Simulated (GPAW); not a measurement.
**Se K ELNES/XANES of NiSe (Sederholmite, P6_3/mmc) from DFT**

What does one-electron theory with a core hole give for the Se K edge of NiSe (Sederholmite, P6_3/mmc)?

Main program and level: GPAW 26.7.0; X-ray absorption from dipole matrix elements to empty bands, plane-wave PAW LDA.

This is a report of a sequence of runs, with most program output left out.

## 1. The structure

The structure is hexagonal, space group P6_3/mmc (No. 194). The conventional cell has a = 3.661 Å, b = 3.661 Å, c = 5.356 Å, α = 90.00°, β = 90.00°, γ = 120.00°. Nearest to Se lie 6 Ni at 2.50 Å. Ni has 6 Se at 2.50 Å and 2 Ni at 2.68 Å nearest. Farther neighbours and most contacts between anions are not listed.

As a file:

```xyz
4
Lattice="3.6613 0.0000 0.0000 -1.8307 3.1708 0.0000 0.0000 0.0000 5.3562" Properties=species:S:1:pos:R:3 pbc="T T T"
Se    1.8307    1.0569    4.0171
Se    0.0000    2.1139    1.3391
Ni    0.0000    0.0000    2.6781
Ni    0.0000    0.0000    0.0000
```

## 2. Ground state of the crystal

The ground state comes first: it tells whether the system has a gap, which decides how the excited electron is treated.

scf.py

```python
import numpy as np
from ase import Atoms
from ase.parallel import parprint, paropen
from gpaw import GPAW, PW, FermiDirac, Mixer, MixerDif, setup_paths
from gpaw.test import gen
setup_paths.insert(0, '.')
gen('Se', name='nch1s', xcname='LDA', corehole=(1, 0, 0), write_xml=True)
from gpaw.mpi import world
world.barrier()

atoms = Atoms('Se2Ni2',
    cell=[[3.6613, 0, 0],
     [-1.83065, 3.17077881, 0],
     [0, 0, 5.3562]],
    scaled_positions=[[0.66666667, 0.33333333, 0.75],
     [0.33333333, 0.66666667, 0.25],
     [0, 0, 0.5],
     [0, 0, 0]],
    magmoms=[0.0, 0.0, 2.0, 2.0],
    pbc=True)
atoms.calc = calc = GPAW(legacy_gpaw=True, mode=PW(430, force_complex_dtype=True), xc='LDA', setups={0: 'nch1s'},
    kpts={'size': (8, 8, 5), 'gamma': True}, occupations=FermiDirac(0.05),
    charge=0, mixer=MixerDif(0.05, 8, 50), maxiter=150,
    convergence={'density': 0.0001, 'eigenstates': 1e-6}, txt='scf.txt')
energy = atoms.get_potential_energy() + calc.get_reference_energy()
ef = calc.get_fermi_level()
out = dict(energy=energy, fermi=ef, forces=atoms.get_forces().tolist(), magmoms=atoms.get_magnetic_moments().tolist())
parprint(f'all-electron energy {energy:.4f} eV, Fermi level {ef:.4f} eV')
ev = np.array([[calc.get_eigenvalues(k, s) for k in range(len(calc.get_ibz_k_points()))] for s in range(calc.get_number_of_spins())])
out['homo'], out['lumo'], out['counts'] = ev[ev < ef].max(), ev[ev > ef].min(), sorted(set((ev < ef).sum((0, 2)).tolist()))
out['filled'] = (ev[:, 0] < ef).sum(1).tolist()
import json
with paropen('out.json', 'w') as f:
    json.dump(out, f)
```

On the command line:

```bash
$ OMP_NUM_THREADS=1 mpirun -n 4 gpaw python scf.py
```

Wall time 16 s (4 MPI ranks of AMD EPYC 9R14 (Zen 4), shared host); peak memory 0.23 GiB.

The mesh shows no gap, so the system is treated as a metal and the core electron is put at the Fermi level (neutral cell).

## 3. Spectrum without a core hole, Se atom 1

This cheap baseline ignores the attraction of the hole: it shows the absorber's empty states as they are in the ground state. The data set with a hole of occupation 0 only carries the core orbital.

The absorber has 6 Ni at 2.50 Å (distorted trigonal prismatic, site symmetry -6m2).

xas.py

```python
import numpy as np
from ase import Atoms
from ase.parallel import parprint, paropen
from gpaw import GPAW, PW, FermiDirac, Mixer, MixerDif, setup_paths
from gpaw.test import gen
setup_paths.insert(0, '.')
gen('Se', name='nch1s', xcname='LDA', corehole=(1, 0, 0), write_xml=True)
from gpaw.mpi import world
world.barrier()

atoms = Atoms('Se2Ni2',
    cell=[[3.6613, 0, 0],
     [-1.83065, 3.17077881, 0],
     [0, 0, 5.3562]],
    scaled_positions=[[0.66666667, 0.33333333, 0.75],
     [0.33333333, 0.66666667, 0.25],
     [0, 0, 0.5],
     [0, 0, 0]],
    magmoms=[0.0, 0.0, 2.0, 2.0],
    pbc=True)
atoms.calc = calc = GPAW(legacy_gpaw=True, mode=PW(430, force_complex_dtype=True), xc='LDA', setups={0: 'nch1s'},
    kpts={'size': (11, 11, 7), 'gamma': True}, occupations=FermiDirac(0.1),
    charge=0, mixer=MixerDif(0.05, 8, 50), maxiter=150,
    convergence={'density': 0.0001, 'eigenstates': 1e-6}, txt='scf.txt')
energy = atoms.get_potential_energy() + calc.get_reference_energy()
ef = calc.get_fermi_level()
out = dict(energy=energy, fermi=ef, forces=atoms.get_forces().tolist(), magmoms=atoms.get_magnetic_moments().tolist())
parprint(f'all-electron energy {energy:.4f} eV, Fermi level {ef:.4f} eV')
ev = np.array([[calc.get_eigenvalues(k, s) for k in range(len(calc.get_ibz_k_points()))] for s in range(calc.get_number_of_spins())])
out['homo'], out['lumo'], out['counts'] = ev[ev < ef].max(), ev[ev > ef].min(), sorted(set((ev < ef).sum((0, 2)).tolist()))
out['filled'] = (ev[:, 0] < ef).sum(1).tolist()

from ase.units import Ha
from gpaw.xas import dipole_matrix_elements
nb = int(calc.get_number_of_electrons() / 2) + 50
top, nb = nb, nb + 8 + nb // 12
nscf = calc.fixed_density(kpts={'size': (5, 5, 3), 'gamma': True}, nbands=nb,
    convergence={'bands': top, 'eigenstates': 5e-3}, maxiter=60, txt='nscf.txt')
cell = atoms.cell.array
ops = [cell.T @ U.T @ np.linalg.inv(cell.T) for U in nscf.wfs.kd.symmetry.op_scc]
E = np.arange(-25, 34, 0.1)
fwhm = np.interp(E, [4, 25], [2.33, 3.5])
Y, X, zero, highest = 0, 0, 1e9, 1e9
for spin in range(nscf.get_number_of_spins()):
    wfs = nscf.wfs
    mine = wfs.bd.get_slice()  # this rank's bands
    A = dipole_matrix_elements(wfs.setups[0])
    eps = np.zeros((wfs.kd.nibzkpts, nb))
    d = np.zeros((3, A.shape[1], wfs.kd.nibzkpts, nb), complex)
    for kpt in wfs.kpt_u:
        if kpt.s == spin and 0 in kpt.P_ani:
            eps[kpt.k, mine] = kpt.eps_n * Ha
            d[:, :, kpt.k, mine] = (kpt.weight * wfs.nspins / 2) ** 0.5 * np.inner(A, kpt.P_ani[0])
    world.sum(eps)
    world.sum(d)
    T = np.einsum('amkn,bmkn->abkn', d, d.conj()).real
    T = sum(np.einsum('ai,ijkn,bj->abkn', R, T, R) for R in ops) / len(ops)
    empty = eps > ef
    zero, highest = min(zero, eps[empty].min()), min(highest, eps[:, top - 1].min())
    lines = [(eps, T, empty)] if spin == 0 else lines + [(eps, T, empty)]
for eps, T, empty in lines:
    f = np.einsum('aakn->akn', T).reshape(3, -1)
    x = eps.ravel() - zero
    w = np.interp(x, E, fwhm) / 2.35482
    g = np.exp(-0.5 * ((E[:, None] - x) / w) ** 2) / (w * (2 * np.pi) ** 0.5)
    Y = Y + (f * empty.ravel()) @ g.T
    X = X + (f * ~empty.ravel()) @ g.T
out.update(E=E.round(2).tolist(), xas=Y.tolist(), xes=X.tolist(), zero=zero, valid=highest - zero, nk=len(eps), nb=nb)
for i in range(0, len(E), 10):
    parprint(f'{E[i]:7.2f}', *(f'{v:10.3e}' for v in Y[:, i]))
import json
with paropen('out.json', 'w') as f:
    json.dump(out, f)
```

On the command line:

```bash
$ OMP_NUM_THREADS=1 mpirun -n 4 gpaw python xas.py
```

Run time: 28 s. Hardware: 4 MPI ranks; peak memory 0.3 GiB.

The Se K spectrum, Se atom 1, no core hole (energy from the lowest empty level; intensity scaled to a mean of 1 over the first 20 eV; polarised curves are means over the symmetry-equivalent atoms):

```csv
E (eV),isotropic,ε ⊥ c,ε ∥ c
-2.00,0.08,0.08,0.08
-1.25,0.35,0.33,0.38
-0.50,0.93,0.85,1.09
0.25,1.55,1.38,1.87
1.00,1.65,1.48,1.98
1.75,1.15,1.07,1.29
2.50,0.60,0.60,0.59
3.25,0.42,0.46,0.36
4.00,0.59,0.66,0.46
4.75,0.81,0.94,0.56
5.50,0.92,1.10,0.55
6.25,0.99,1.19,0.60
7.00,1.09,1.25,0.77
7.75,1.14,1.24,0.94
8.50,1.16,1.22,1.04
9.25,1.26,1.28,1.21
10.00,1.44,1.42,1.49
10.75,1.54,1.50,1.63
11.50,1.43,1.42,1.46
12.25,1.20,1.20,1.20
13.00,0.99,0.94,1.10
13.75,0.87,0.73,1.13
14.50,0.79,0.63,1.12
15.25,0.77,0.64,1.02
16.00,0.78,0.72,0.90
16.75,0.80,0.81,0.77
17.50,0.80,0.87,0.67
18.25,0.79,0.87,0.64
19.00,0.78,0.83,0.67
19.75,0.75,0.76,0.73
20.50,0.69,0.66,0.75
21.25,0.61,0.56,0.72
22.00,0.55,0.50,0.66
22.75,0.56,0.52,0.64
23.50,0.64,0.63,0.65
24.25,0.73,0.75,0.69
25.00,0.80,0.85,0.71
25.75,0.83,0.89,0.72
26.50,0.83,0.88,0.73
27.25,0.79,0.81,0.75
28.00,0.73,0.71,0.76
28.75,0.67,0.62,0.76
29.50,0.63,0.57,0.75
30.25,0.65,0.61,0.75
31.00,0.73,0.72,0.75
31.75,0.83,0.88,0.74
```

Main maxima below 30 eV (height): 0.8 eV (1.69), 10.8 eV (1.54), 17.2 eV (0.80) and 26.0 eV (0.84). A K edge sees empty p states; the first features are Se p mixed into the empty d states of the Ni neighbours, and the broad ones above probably into the cations' higher empty bands.

The same matrix elements for filled bands give the Se K emission of Se atom 1 (ground-state approximation; energy from the lowest empty level, largest value 1):

```csv
E (eV),emission
-24.00,0.00
-23.25,0.00
-22.50,0.00
-21.75,0.00
-21.00,0.00
-20.25,0.00
-19.50,0.00
-18.75,0.00
-18.00,0.00
-17.25,0.00
-16.50,0.00
-15.75,0.00
-15.00,0.00
-14.25,0.00
-13.50,0.00
-12.75,0.00
-12.00,0.00
-11.25,0.00
-10.50,0.00
-9.75,0.00
-9.00,0.02
-8.25,0.09
-7.50,0.25
-6.75,0.44
-6.00,0.64
-5.25,0.84
-4.50,0.99
-3.75,0.91
-3.00,0.62
-2.25,0.37
-1.50,0.29
-0.75,0.26
0.00,0.18
0.75,0.08
1.50,0.02
2.25,0.00
3.00,0.00
```

Emission maxima: -4.4 eV (1.00).

## 4. Reference energy of the supercell

The photon energy needs a difference of total energies, so the cell and mesh of the coming hole run are first run without a hole.

Changes to scf.py since step 2:

```diff
@@ -10,14 +10,22 @@
 
-atoms = Atoms('Se2Ni2',
-    cell=[[3.6613, 0, 0],
-     [-1.83065, 3.17077881, 0],
-     [0, 0, 5.3562]],
-    scaled_positions=[[0.66666667, 0.33333333, 0.75],
-     [0.33333333, 0.66666667, 0.25],
-     [0, 0, 0.5],
-     [0, 0, 0]],
-    magmoms=[0.0, 0.0, 2.0, 2.0],
+atoms = Atoms('Se6Ni6',
+    cell=[[-5.49195, 3.17077881, 0],
+     [-5.49195, -3.17077881, 0],
+     [3.6613, 0, 5.3562]],
+    scaled_positions=[[0.25, 0.91666667, 0.75],
+     [0.58333333, 0.25, 0.75],
+     [0.91666667, 0.58333333, 0.75],
+     [0.41666667, 0.75, 0.25],
+     [0.75, 0.08333333, 0.25],
+     [0.08333333, 0.41666667, 0.25],
+     [0.16666667, 0.16666667, 0.5],
+     [0.5, 0.5, 0.5],
+     [0.83333333, 0.83333333, 0.5],
+     [0, 0, 0],
+     [0.33333333, 0.33333333, 0],
+     [0.66666667, 0.66666667, 0]],
+    magmoms=[0.0, 0.0, 0.0, 0.0, 0.0, 0.0, 2.0, 2.0, 2.0, 2.0, 2.0, 2.0],
     pbc=True)
 atoms.calc = calc = GPAW(legacy_gpaw=True, mode=PW(430, force_complex_dtype=True), xc='LDA', setups={0: 'nch1s'},
-    kpts={'size': (8, 8, 5), 'gamma': True}, occupations=FermiDirac(0.05),
+    kpts={'size': (3, 3, 3), 'gamma': True}, occupations=FermiDirac(0.1),
     charge=0, mixer=MixerDif(0.05, 8, 50), maxiter=150,
```

On the command line:

```bash
$ OMP_NUM_THREADS=1 mpirun -n 4 gpaw python scf.py
```

It took 49 s on 4 MPI ranks; peak memory 0.46 GiB; 3.3 min of CPU time.

Reference energy: -643985.039 eV with the cores included.

## 5. Spectrum with XCH, Se atom 1

The holes are 6.3 Å apart. In GPAW the data set carries the hole's charge, so charge=0 means a charged cell and charge=-1 a neutral one. The excited electron is kept in the cell, where it fills the lowest empty states and screens the hole. After the field has converged, empty bands are computed with the density fixed and the dipole matrix elements are summed.

Changes to xas.py since step 3:

```diff
@@ -6,3 +6,3 @@
 setup_paths.insert(0, '.')
-gen('Se', name='nch1s', xcname='LDA', corehole=(1, 0, 0), write_xml=True)
+gen('Se', name='fch1s', xcname='LDA', corehole=(1, 0, 1), write_xml=True)
 from gpaw.mpi import world
@@ -10,15 +10,23 @@
 
-atoms = Atoms('Se2Ni2',
-    cell=[[3.6613, 0, 0],
-     [-1.83065, 3.17077881, 0],
-     [0, 0, 5.3562]],
-    scaled_positions=[[0.66666667, 0.33333333, 0.75],
-     [0.33333333, 0.66666667, 0.25],
-     [0, 0, 0.5],
-     [0, 0, 0]],
-    magmoms=[0.0, 0.0, 2.0, 2.0],
+atoms = Atoms('Se6Ni6',
+    cell=[[-5.49195, 3.17077881, 0],
+     [-5.49195, -3.17077881, 0],
+     [3.6613, 0, 5.3562]],
+    scaled_positions=[[0.25, 0.91666667, 0.75],
+     [0.58333333, 0.25, 0.75],
+     [0.91666667, 0.58333333, 0.75],
+     [0.41666667, 0.75, 0.25],
+     [0.75, 0.08333333, 0.25],
+     [0.08333333, 0.41666667, 0.25],
+     [0.16666667, 0.16666667, 0.5],
+     [0.5, 0.5, 0.5],
+     [0.83333333, 0.83333333, 0.5],
+     [0, 0, 0],
+     [0.33333333, 0.33333333, 0],
+     [0.66666667, 0.66666667, 0]],
+    magmoms=[0.0, 0.0, 0.0, 0.0, 0.0, 0.0, 2.0, 2.0, 2.0, 2.0, 2.0, 2.0],
     pbc=True)
-atoms.calc = calc = GPAW(legacy_gpaw=True, mode=PW(430, force_complex_dtype=True), xc='LDA', setups={0: 'nch1s'},
-    kpts={'size': (11, 11, 7), 'gamma': True}, occupations=FermiDirac(0.1),
-    charge=0, mixer=MixerDif(0.05, 8, 50), maxiter=150,
+atoms.calc = calc = GPAW(legacy_gpaw=True, mode=PW(430, force_complex_dtype=True), xc='LDA', setups={0: 'fch1s'},
+    kpts={'size': (3, 3, 3), 'gamma': True}, occupations=FermiDirac(0.1),
+    charge=-1, mixer=MixerDif(0.05, 8, 50), maxiter=150,
     convergence={'density': 0.0001, 'eigenstates': 1e-6}, txt='scf.txt')
@@ -34,5 +42,5 @@
 from gpaw.xas import dipole_matrix_elements
-nb = int(calc.get_number_of_electrons() / 2) + 50
+nb = int(calc.get_number_of_electrons() / 2) + 144
 top, nb = nb, nb + 8 + nb // 12
-nscf = calc.fixed_density(kpts={'size': (5, 5, 3), 'gamma': True}, nbands=nb,
+nscf = calc.fixed_density(kpts={'size': (4, 4, 4), 'gamma': True}, nbands=nb,
     convergence={'bands': top, 'eigenstates': 5e-3}, maxiter=60, txt='nscf.txt')
@@ -40,3 +48,3 @@
 ops = [cell.T @ U.T @ np.linalg.inv(cell.T) for U in nscf.wfs.kd.symmetry.op_scc]
-E = np.arange(-25, 34, 0.1)
+E = np.arange(-6, 34, 0.1)
 fwhm = np.interp(E, [4, 25], [2.33, 3.5])
```

On the command line:

```bash
$ OMP_NUM_THREADS=1 mpirun -n 4 gpaw python xas.py
```

The job ended after 2.8 min (4 MPI ranks; peak memory 0.89 GiB).

The Se K spectrum, Se atom 1, excited-electron core hole (neutral cell) (energy from the lowest empty level; intensity scaled to a mean of 1 over the first 20 eV; polarised curves are means over the symmetry-equivalent atoms):

```csv
E (eV),isotropic,ε ⊥ c,ε ∥ c
-2.00,0.04,0.03,0.07
-1.25,0.21,0.17,0.29
-0.50,0.58,0.50,0.75
0.25,0.98,0.90,1.15
1.00,1.02,0.99,1.08
1.75,0.69,0.71,0.65
2.50,0.47,0.51,0.37
3.25,0.58,0.67,0.39
4.00,0.85,1.00,0.54
4.75,1.01,1.20,0.63
5.50,1.06,1.25,0.68
6.25,1.16,1.33,0.82
7.00,1.33,1.47,1.06
7.75,1.47,1.56,1.28
8.50,1.51,1.55,1.44
9.25,1.49,1.45,1.57
10.00,1.46,1.35,1.67
10.75,1.39,1.27,1.64
11.50,1.26,1.17,1.45
12.25,1.11,1.05,1.23
13.00,0.98,0.92,1.09
13.75,0.88,0.80,1.06
14.50,0.83,0.72,1.04
15.25,0.80,0.72,0.96
16.00,0.79,0.76,0.84
16.75,0.78,0.80,0.74
17.50,0.76,0.79,0.69
18.25,0.74,0.77,0.68
19.00,0.74,0.77,0.69
19.75,0.76,0.78,0.72
20.50,0.77,0.78,0.75
21.25,0.77,0.77,0.77
22.00,0.76,0.75,0.78
22.75,0.75,0.74,0.77
23.50,0.75,0.74,0.76
24.25,0.76,0.76,0.76
25.00,0.79,0.80,0.78
25.75,0.83,0.83,0.83
26.50,0.87,0.86,0.87
27.25,0.89,0.89,0.88
28.00,0.89,0.90,0.86
28.75,0.89,0.92,0.83
29.50,0.90,0.94,0.81
30.25,0.92,0.97,0.82
31.00,0.95,1.01,0.84
31.75,0.98,1.05,0.85
```

Main maxima below 30 eV (height): 0.6 eV (1.06) and 8.4 eV (1.51). 

## 6. Supercell without a hole, the energy reference

The cutoff changes for the next run, so it gets a reference energy of its own.

Changes to scf.py since step 4:

```diff
@@ -28,3 +28,3 @@
     pbc=True)
-atoms.calc = calc = GPAW(legacy_gpaw=True, mode=PW(430, force_complex_dtype=True), xc='LDA', setups={0: 'nch1s'},
+atoms.calc = calc = GPAW(legacy_gpaw=True, mode=PW(600, force_complex_dtype=True), xc='LDA', setups={0: 'nch1s'},
     kpts={'size': (3, 3, 3), 'gamma': True}, occupations=FermiDirac(0.1),
```

On the command line:

```bash
$ OMP_NUM_THREADS=1 mpirun -n 4 gpaw python scf.py
```

The job ended after 67 s (4 MPI ranks; peak memory 0.64 GiB; 4.5 min of CPU time).

Reference energy: -643985.223 eV with the cores included.

## 7. Spectrum with XCH, Se atom 1

A test of how far the result depends on this setting.

Changed against the first core-hole run: cutoff (eV) to 600.

Changes to xas.py since step 5:

```diff
@@ -28,3 +28,3 @@
     pbc=True)
-atoms.calc = calc = GPAW(legacy_gpaw=True, mode=PW(430, force_complex_dtype=True), xc='LDA', setups={0: 'fch1s'},
+atoms.calc = calc = GPAW(legacy_gpaw=True, mode=PW(600, force_complex_dtype=True), xc='LDA', setups={0: 'fch1s'},
     kpts={'size': (3, 3, 3), 'gamma': True}, occupations=FermiDirac(0.1),
```

On the command line:

```bash
$ OMP_NUM_THREADS=1 mpirun -n 4 gpaw python xas.py
```

Wall time 5.2 min (4 MPI ranks); peak memory 1.2 GiB; 21 min of CPU time.

```csv
E (eV),first run,this run
-2.0,0.04,0.04
-1.0,0.31,0.31
0.0,0.87,0.87
1.0,1.02,1.02
2.0,0.58,0.58
3.0,0.51,0.51
4.0,0.85,0.85
5.0,1.03,1.03
6.0,1.12,1.12
7.0,1.33,1.33
8.0,1.50,1.50
9.0,1.50,1.50
10.0,1.46,1.46
11.0,1.36,1.36
12.0,1.16,1.16
13.0,0.98,0.98
14.0,0.86,0.86
15.0,0.80,0.80
16.0,0.79,0.79
17.0,0.77,0.77
18.0,0.74,0.74
19.0,0.74,0.74
20.0,0.76,0.76
21.0,0.77,0.77
22.0,0.76,0.76
23.0,0.75,0.75
24.0,0.75,0.75
25.0,0.79,0.79
26.0,0.85,0.85
27.0,0.88,0.88
28.0,0.89,0.89
29.0,0.89,0.89
30.0,0.91,0.91
31.0,0.95,0.95
32.0,0.99,0.99
```

The scaled spectrum changes by 0 % r.m.s. The highest intensity below 24 eV stays at 8.4 eV.

The photon energy of the zero moves by -0.00 eV.

## 8. What the core hole does

Both curves are counted from their own zero, so only the shift of weight within the empty states shows.

```csv
E (eV),no hole,XCH
-2.0,0.08,0.04
-1.0,0.51,0.31
0.0,1.38,0.87
1.0,1.65,1.02
2.0,0.94,0.58
3.0,0.43,0.51
4.0,0.59,0.85
5.0,0.86,1.03
6.0,0.97,1.12
7.0,1.09,1.33
8.0,1.15,1.50
9.0,1.21,1.50
10.0,1.44,1.46
11.0,1.53,1.36
12.0,1.28,1.16
13.0,0.99,0.98
14.0,0.84,0.86
15.0,0.77,0.80
16.0,0.78,0.79
17.0,0.80,0.77
18.0,0.80,0.74
19.0,0.78,0.74
20.0,0.73,0.76
21.0,0.63,0.77
22.0,0.55,0.76
23.0,0.58,0.75
24.0,0.70,0.75
25.0,0.80,0.79
26.0,0.84,0.85
27.0,0.80,0.88
28.0,0.73,0.89
29.0,0.65,0.89
30.0,0.64,0.91
31.0,0.73,0.95
32.0,0.87,0.99
```

With each curve scaled to its own mean, the area from −2 to 6 eV with the hole is 5.7 against 6.9, and the centre of weight from −1 to 20 eV moves by +0.4 eV (first and strongest maxima below 20 eV: 0.8 eV (1.69), 10.8 eV (1.54) and 17.2 eV (0.80) without the hole, 0.6 eV (1.06) and 8.4 eV (1.51) with it): the near-edge weight falls against the higher-lying part.

## 9. Outcome

```json
{
  "absorber and edge": "Se K, atom 1 of the ground-state input (counted from 1)",
  "surroundings": "6 Ni at 2.50 Å (distorted trigonal prismatic, site symmetry -6m2)",
  "highest intensity below 24 eV": "8.4 eV above the zero, height 1.51"
}
```

What this shows: The Se K edge of atom 1, with 6 Ni at 2.50 Å (distorted trigonal prismatic, site symmetry -6m2), has its highest intensity of the first 24 eV at 8.4 eV above the zero, 1.5 times the mean level of the first 20 eV (Gaussian full width 2.33 eV up to 4 eV, rising linearly to 3.5 eV at 25 eV). With each curve scaled to its own mean, the area from −2 to 6 eV with the hole is 5.7 against 6.9, and the centre of weight from −1 to 20 eV moves by +0.4 eV (first and strongest maxima below 20 eV: 0.8 eV (1.69), 10.8 eV (1.54) and 17.2 eV (0.80) without the hole, 0.6 eV (1.06) and 8.4 eV (1.51) with it): the near-edge weight falls against the higher-lying part. Changing the cutoff (eV) to 600 alters the shape by 0 % r.m.s., so this setting is converged. At the Se K edge of atom 1 polarisation matters most near 5.2 eV, where the curves differ by 0.6 on this scale. 1 further run of this session is left out of this account as redundant. The hole lies in one spin channel, while the script sums the empty states of both and takes the lower zero; where the two channels are split, this blurs and shifts the curve. The script folds with a Gaussian, whereas the core hole's own line is a Lorentzian, so the onset is too steep and the first peak too high. The unit cell's mesh shows no gap over 0.35 eV. That is right for a metallic compound; for a small-gap or correlated insulator it would be the fault of the functional or of the assumed magnetic order, and the hole would be screened too well. The starting moments shrank to 0.00 μB or less, so this is hardly a magnetic state. The holes are only 6.3 Å apart, so the shape is probably not converged with cell size; no larger cell was run here. The structure is a published determination, not relaxed.

[Logs are printed without paths, hosts, clocks, repeated set-up lines and the standing remarks that a program may print on its own settings, such as how far it seeks lower states.]

[Hosts, paths, dates, database ids (printed as entryN), source tags and the programs' standing remarks are cut or masked in the printed files.]

[Lists of maxima count a maximum above −3 eV only where it reaches 4 % of the highest in the window and stands out from its surroundings by 2 % of it (1.5 % where it reaches 55 %); shoulders and weaker maxima are passed over, and of the rest the first, up to two pre-edge ones and the few strongest are named.]
